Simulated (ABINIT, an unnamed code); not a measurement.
# SiC (F-43m): G0W0 on several meshes in ABINIT, part 2 of 2

How does the mesh move the gap of SiC (F-43m)?

ABINIT 10.8.3.22 (patched build); PBE and many-body steps on it, plane waves. Known limits of the many-body steps: not at the basis limit; coarse k mesh.

So far. Step 4 (6×6×6): The gap on the mesh goes from 1.36 eV to 1.90 eV, a correction of +0.54 eV. Step 5 (Empty states on the mesh, 4×4×4 mesh, 33 bands): On this mesh the gap is 1.361 eV.

## Step 7: 4×4×4

This step: G0W0 on PBE, plane waves, norm-conserving pseudopotentials.

File run.abi:

```
acell 3*1.0 Angstrom
rprim 
  -0.000000000000 2.179000000000 2.179000000000
  2.179000000000 -0.000000000000 2.179000000000
  2.179000000000 2.179000000000 -0.000000000000
ntypat 2
znucl 14 6
natom 2
typat 1 2
xred 
  0.000000000000 0.000000000000 0.000000000000
  0.250000000000 0.250000000000 0.250000000000
pp_dirpath "pseudos"
pseudos "Si.upf, C.upf"
ecut 37
ngkpt 4 4 4
nshiftk 1
shiftk 0 0 0
kptopt 1
chksymbreak 0
istwfk *1
occopt 1
irdwfk 1
optdriver 4
nband 29
gwcalctyp 0
ecutsigx 37
symsigma 1
nkptgw 2
kptgw 
  0.0000000000 0.0000000000 0.0000000000
  0.5000000000 0.5000000000 0.0000000000
bdgw 
  2 8
  3 6
ecuteps 5.2
irdscr 1
ppmodel 1
indata_prefix "in"
outdata_prefix "out"
tmpdata_prefix "tmp"
```

The run is started by

```console
$ abinit run.abi > log
```

Numbers of over 12 decimals in the logs are rounded to 6 here.

Output:

```text
.Version 10.8.3.22 of ABINIT. v10.8.2 released Aug 2026.

 Symmetries : space group F-4 3 m (#216); Bravais cF (face-center cubic)
[... echo of the input left out ...]
== DATASET  1 ==================================================================
-   mpi_nproc: 1, omp_nthreads: -1 (-1 if OMP is not activated)

--- !DatasetInfo
iteration_state: {dtset: 1, }
dimensions: {natom: 2, nkpt: 8, mband: 29, nsppol: 1, nspinor: 1, nspden: 1, mpw: 1524, }
cutoff_energies: {ecut:  37.0, pawecutdg:  -1.0, }
electrons: {nelect:   8.00000000E+00, charge:   0.00000000E+00, occopt:   1.00000000E+00, tsmear:   1.00000000E-02, }

 SIGMA: Calculation of the GW corrections

 Based on a program developped by R.W. Godby, V. Olevano, G. Onida, and L. Reining.
 Incorporated in ABINIT by V. Olevano, G.-M. Rignanese, and M. Torrent.
.Using double precision arithmetic ; gwpc =  8

[... cell and pseudopotentials left out ...]
--------------------------------------------------------------------------------

 ==== K-mesh for the wavefunctions ====
 Number of points in the irreducible wedge :     8
[... list of points left out ...]
 Together with 24 symmetry operations and time-reversal symmetry
 yields    64 points in the full Brillouin Zone.

 ==== Q-mesh for screening function ====
 Number of points in the irreducible wedge :     8
[... list of points left out ...]
 Together with 24 symmetry operations and time-reversal symmetry
 yields    64 points in the full Brillouin Zone.

 vcoul_init : cutoff-mode = AUXILIARY_FUNCTION
 q-points for optical limit:   1
     1)      0.000010    0.000020    0.000030
 setmesh: FFT mesh size selected  =    32x   32x   32
          total number of points  =        32768

 Number of electrons calculated from density =    8.0000; Expected =    8.0000
[...]
number of omega for Sigma on real axis              0
 max omega for Sigma on real axis  [eV]           0.00
 zcut for avoiding poles [eV]                     0.10

 EPSILON^-1 parameters (SCR file):
 dimension of the eps^-1 matrix on file             65
 dimension of the eps^-1 matrix used                65
 number of plane-waves for wavefunctions          1459
 number of bands                                    29
 number of q-points in IBZ                           8
 number of frequencies                               2
 number of real frequencies                          1
 number of imag frequencies                          1

 matrix elements of self-energy operator (all in [eV])

 Perturbative Calculation

--- !SelfEnergy_ee
iteration_state: {dtset: 1, }
kpoint     : [   0.000,    0.000,    0.000, ]
spin       : 1
KS_gap     :    6.223
QP_gap     :    7.082
Delta_QP_KS:    0.858
data: !SigmaeeData |
     Band     E0 <VxcDFT>   SigX SigC(E0)      Z dSigC/dE  Sig(E)    E-E0       E
        2   6.835 -14.950 -17.697   2.679   0.798  -0.253 -15.004  -0.054   6.781
        3   6.835 -14.950 -17.697   2.679   0.798  -0.253 -15.004  -0.054   6.781
        4   6.835 -14.950 -17.697   2.679   0.798  -0.253 -15.004  -0.054   6.781
[...]
--- !SelfEnergy_ee
iteration_state: {dtset: 1, }
kpoint     : [   0.500,    0.500,    0.000, ]
spin       : 1
KS_gap     :    4.553
QP_gap     :    5.469
Delta_QP_KS:    0.916
data: !SigmaeeData |
     Band     E0 <VxcDFT>   SigX SigC(E0)      Z dSigC/dE  Sig(E)    E-E0       E
[...]
5   8.196 -10.473  -6.148  -3.778   0.822  -0.216 -10.023   0.450   8.646
        6  11.168 -10.748  -5.809  -4.148   0.825  -0.212 -10.096   0.653  11.821

== END DATASET(S) ==============================================================
================================================================================

 -outvars: echo values of variables after computation  --------
           etotal      0.0000000000E+00
            nband          29
             nkpt           8
          spgroup         216
 [... the other variables as echoed above ...]

 Calculation completed.
```

Numbers from this step:

```yaml
g0w0_gap_on_the_points_computed: 1.865 eV
starting_gap_on_the_mesh: 1.361 eV
k_of_the_valence_top: 0, 0, 0
k_of_the_conduction_bottom: 0.5, 0.5, 0
z_at_the_valence_top: 0.798
z_at_the_conduction_bottom: 0.822
least_direct_g0w0_gap_on_the_computed_points: 5.468 eV
```

Against G0W0 in ABINIT (6×6×6 mesh, 29 bands, screening to 141.5 eV, Godby-Needs plasmon pole), the gap moves by −0.037 eV.

## Step 8: Empty states on the mesh, 8×8×8 mesh, 33 bands

This step: DFT, PBE, plane waves, norm-conserving pseudopotentials.

run.abi, as its differences from that of step 7:

```diff
@@ -15,3 +15,3 @@
 ecut 37
-ngkpt 4 4 4
+ngkpt 8 8 8
 nshiftk 1
@@ -20,20 +20,10 @@
 chksymbreak 0
+iscf -2
+irdden 1
 istwfk *1
-occopt 1
-irdwfk 1
-optdriver 4
-nband 29
-gwcalctyp 0
-ecutsigx 37
-symsigma 1
-nkptgw 2
-kptgw 
-  0.0000000000 0.0000000000 0.0000000000
-  0.5000000000 0.5000000000 0.0000000000
-bdgw 
-  2 8
-  3 6
-ecuteps 5.2
-irdscr 1
-ppmodel 1
+nband 33
+nbdbuf 4
+tolwfr 1e-09
+nstep 60
+prtvol 0
 indata_prefix "in"
```

The run is started by

```console
$ abinit run.abi > log
```

Output:

```text
.Version 10.8.3.22 of ABINIT. v10.8.2 released Aug 2026.

 Symmetries : space group F-4 3 m (#216); Bravais cF (face-center cubic)
[... echo of the input left out ...]
== DATASET  1 ==================================================================
-   mpi_nproc: 1, omp_nthreads: -1 (-1 if OMP is not activated)

--- !DatasetInfo
iteration_state: {dtset: 1, }
dimensions: {natom: 2, nkpt: 29, mband: 33, nsppol: 1, nspinor: 1, nspden: 1, mpw: 1524, }
cutoff_energies: {ecut:  37.0, pawecutdg:  -1.0, }
[...]
1.48606    1.48606    1.77947    1.77947    1.77947    1.82670    1.82670    2.00745
   2.00745    2.00745    2.43891    2.46073    2.46073    2.46073    2.53425    2.53429
   2.57367
 prteigrs : prtvol=0 or 1, do not print more k-points.

== END DATASET(S) ==============================================================
================================================================================

 -outvars: echo values of variables after computation  --------
            nband          33
             nkpt          29
          spgroup         216
 [... the other variables as echoed above ...]

 Calculation completed.
```

This step gave:

```yaml
gap: 1.361 eV
k_of_the_valence_top: 0, 0, 0
k_of_the_conduction_bottom: 0.5, 0.5, 0
least_direct_gap: 4.553 eV
k_points_computed: 29
lowest_point_of_the_top_converged_band_above_the_valence_top: 51.9574 eV
```

On this mesh the gap is 1.361 eV.

## Step 9: Screening, 8×8×8 mesh, 29 bands, screening to 141.5 eV

This step: RPA screening on PBE, plane waves, norm-conserving pseudopotentials.

run.abi, as its differences from that of step 8:

```diff
@@ -20,10 +20,11 @@
 chksymbreak 0
-iscf -2
-irdden 1
 istwfk *1
-nband 33
-nbdbuf 4
-tolwfr 1e-09
-nstep 60
-prtvol 0
+occopt 1
+irdwfk 1
+optdriver 3
+nband 29
+ecuteps 5.2
+inclvkb 2
+awtr 1
+symchi 1
 indata_prefix "in"
```

The run is started by

```console
$ abinit run.abi > log
```

Output:

```text
.Version 10.8.3.22 of ABINIT. v10.8.2 released Aug 2026.

 Symmetries : space group F-4 3 m (#216); Bravais cF (face-center cubic)
[... echo of the input left out ...]
== DATASET  1 ==================================================================
-   mpi_nproc: 1, omp_nthreads: -1 (-1 if OMP is not activated)

--- !DatasetInfo
iteration_state: {dtset: 1, }
dimensions: {natom: 2, nkpt: 29, mband: 29, nsppol: 1, nspinor: 1, nspden: 1, mpw: 1524, }
cutoff_energies: {ecut:  37.0, pawecutdg:  -1.0, }
[...]
--------------------------------------------------------------------------------
[... chi0 elements left out ...]
 For q-point:  0.000010 0.000020 0.000030
  dielectric constant =   6.6737
  dielectric constant without local fields =   7.3061

  Average fulfillment of the sum rule on Im[epsilon] for q-point    1 :     60.47  [%]
[... wings left out ...]
  q-point number  2        q = ( 0.125000, 0.000000, 0.000000) [r.l.u.]
--------------------------------------------------------------------------------
[... chi0 elements left out ...]
  Average fulfillment of the sum rule on Im[epsilon] for q-point    2 :     88.16  [%]

 [... 27 further q-points ...]
```

This step gave:

| Item | Value |
| --- | --- |
| ε∞ with local fields, on this mesh, along the program's q direction | 6.674 |
| the same without local fields | 7.306 |
| plasma frequency | 23.09 eV |
| plane waves in the screening matrix | 65 |

## Step 10: 8×8×8

This step: G0W0 on PBE, plane waves, norm-conserving pseudopotentials.

run.abi, as its differences from that of step 9:

```diff
@@ -23,8 +23,17 @@
 irdwfk 1
-optdriver 3
+optdriver 4
 nband 29
+gwcalctyp 0
+ecutsigx 37
+symsigma 1
+nkptgw 2
+kptgw 
+  0.0000000000 0.0000000000 0.0000000000
+  0.5000000000 0.5000000000 0.0000000000
+bdgw 
+  2 8
+  3 6
 ecuteps 5.2
-inclvkb 2
-awtr 1
-symchi 1
+irdscr 1
+ppmodel 1
 indata_prefix "in"
```

The run is started by

```console
$ abinit run.abi > log
```

Output:

```text
.Version 10.8.3.22 of ABINIT. v10.8.2 released Aug 2026.

 Symmetries : space group F-4 3 m (#216); Bravais cF (face-center cubic)
[... echo of the input left out ...]
== DATASET  1 ==================================================================
-   mpi_nproc: 1, omp_nthreads: -1 (-1 if OMP is not activated)

--- !DatasetInfo
iteration_state: {dtset: 1, }
dimensions: {natom: 2, nkpt: 29, mband: 29, nsppol: 1, nspinor: 1, nspden: 1, mpw: 1524, }
cutoff_energies: {ecut:  37.0, pawecutdg:  -1.0, }
[...]
Band     E0 <VxcDFT>   SigX SigC(E0)      Z dSigC/dE  Sig(E)    E-E0       E
[...]
5   8.196 -10.510  -6.435  -3.548   0.823  -0.215 -10.077   0.433   8.629
        6  11.168 -10.772  -5.999  -3.998   0.825  -0.212 -10.132   0.640  11.808

== END DATASET(S) ==============================================================
================================================================================

 -outvars: echo values of variables after computation  --------
           etotal      0.0000000000E+00
            nband          29
             nkpt          29
          spgroup         216
 [... the other variables as echoed above ...]

 Calculation completed.
```

This step gave:

| Quantity | Value |
| --- | --- |
| G0W0 gap on the points computed | 1.906 eV |
| starting gap on the mesh | 1.361 eV |
| k of the valence top | 0, 0, 0 |
| k of the conduction bottom | 0.5, 0.5, 0 |
| least direct G0W0 gap on the computed points | 5.505 eV |

Against G0W0 in ABINIT (6×6×6 mesh, 29 bands, screening to 141.5 eV, Godby-Needs plasmon pole), the gap moves by +0.004 eV.

## Step 11: The runs together

```tsv
run	mesh	bands	screening cutoff (eV)	DFT gap (eV)	gap on the mesh (eV)	direct (eV)	ε∞ used
6×6×6	6×6×6	29	141.5	1.361	1.902	5.500	7.09
4×4×4	4×4×4	29	141.5	1.361	1.865	5.468	8.71
8×8×8	8×8×8	29	141.5	1.361	1.906	5.505	6.67
```

## Step 12: What came out

```yaml
6x6x6: 1.902 eV
4x4x4: 1.865 eV
8x8x8: 1.906 eV
known_limits: not at the basis limit; coarse k mesh
```

What this shows: 4×4×4: −0.037 eV against 6×6×6. 8×8×8: +0.004 eV against 6×6×6. Bands and cutoff are finite, so the gap is not at the basis limit. The miss can reach some tenths of an eV and take either sign; the mesh is an error of its own. In the G0W0 runs levels were corrected at 2 k points alone, so a gap called «on the mesh» is the least over those, and an edge elsewhere would be missed.

[Paths, hosts, dates, memory and timing lines, banners, echoed tables and standing remarks are left out of the program output.]

[Logs are printed without paths, hosts, clocks, repeated set-up lines and the standing remarks that a program may print on its own settings, such as how far it seeks lower states.]

[Runs of the session that timed out or met a known fault of the program may be left out.]

[Hosts, paths, dates, database ids (printed as entryN), source tags and the programs' standing remarks are cut or masked in the printed files.]

[G0W0 gaps are taken among the corrected bands and points alone; a level outside them can change the order at an edge.]

[Where the unnamed code stands beside ABINIT at settings called matched, ABINIT's density can come from a denser mesh and the files from another edition; pairs whose starting gaps differed by over 0.03 eV were left out, so agreement reads better than it is.]
